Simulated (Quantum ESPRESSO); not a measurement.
Records of electronic-structure calculations. Some values are withheld and marked by numbers in brackets.

CaF2 (Fluorite): zone-centre phonons. It takes space group Fm-3m (No. 225, cubic). Conventional cell: a = 5.504 Å, b = 5.504 Å, c = 5.504 Å, α = 90.00°, β = 90.00°, γ = 90.00°. Ca has 8 F at 2.38 Å nearest. F has 4 Ca at 2.38 Å nearest. Farther neighbours and most contacts between anions are not listed. The calculation used DFT PBE, scalar-relativistic, plane waves, PseudoDojo norm-conserving pseudopotentials in Quantum ESPRESSO 7.5, with cutoff 92 Ry, 8×8×8 k-mesh, fixed occupations, response threshold 1.00e-18, field response on, q point (0, 0, 0) in one of its runs. The space group after relaxation is Fm-3m and the volume per atom is 13.9 Å³. The gap on the k-mesh is 7.19 eV. The highest optical zone-centre mode (no LO-TO term) is 306.5 cm⁻¹ and the lowest optical zone-centre mode is 229.3 cm⁻¹. The highest mode moved by the LO-TO term is [1] and the mean high-frequency dielectric constant is 2.26. The largest Born charge in size (third of the trace) is 2.37 e. The mean static dielectric constant is 8.70. The imaginary optical modes at the zone centre (no q mesh in this session) are none. These are harmonic frequencies at zero temperature: anharmonic shifts and linewidths and thermal expansion are left out.

Fill in the bracketed values.

[1] highest mode moved by the LO-TO term (CaF2 (Fluorite)): 450.0 cm⁻¹. Along the directions run, the highest mode that the macroscopic field moves lies at 450 cm⁻¹.

Measured cost of this study's runs, whether or not they are used above (PBE, CaF2, 3 atoms), on shared hosts:

| program | run | k-mesh | cutoff | hardware | runs | wall time |
| --- | --- | --- | --- | --- | --- | --- |
| Quantum ESPRESSO's pw.x | SCF | 6×6×6 | 92 Ry | 4 MPI ranks of Intel Xeon 6975P-C (Granite Rapids) | 1 | 4.6 s |
| Quantum ESPRESSO's pw.x | cell relaxation | 8×8×8 | 110 Ry | 4 MPI ranks of Intel Xeon 6975P-C (Granite Rapids) | 1 | 47 s |
| Quantum ESPRESSO's pw.x | SCF | 8×8×8 | 92 Ry | 4 MPI ranks of Intel Xeon 6975P-C (Granite Rapids) | 7 | 8.2 to 63 s each |
| Quantum ESPRESSO's ph.x | phonons by linear response | 8×8×8 | 92 Ry | 4 MPI ranks of Intel Xeon 6975P-C (Granite Rapids) | 5 | 2.4 to 2.8 min each |
| Quantum ESPRESSO's dynmat.x | zone-centre modes, IR and Raman | 8×8×8 | 92 Ry | 1 thread of Intel Xeon 6975P-C (Granite Rapids) | 2 | 0.58 to 0.59 s each |

Each time is that of one step. Some steps read the files of earlier runs, which need not all be listed here.

[Hosts, paths, dates, database ids (printed as entryN), source tags and the programs' standing remarks are cut or masked in the printed files.]
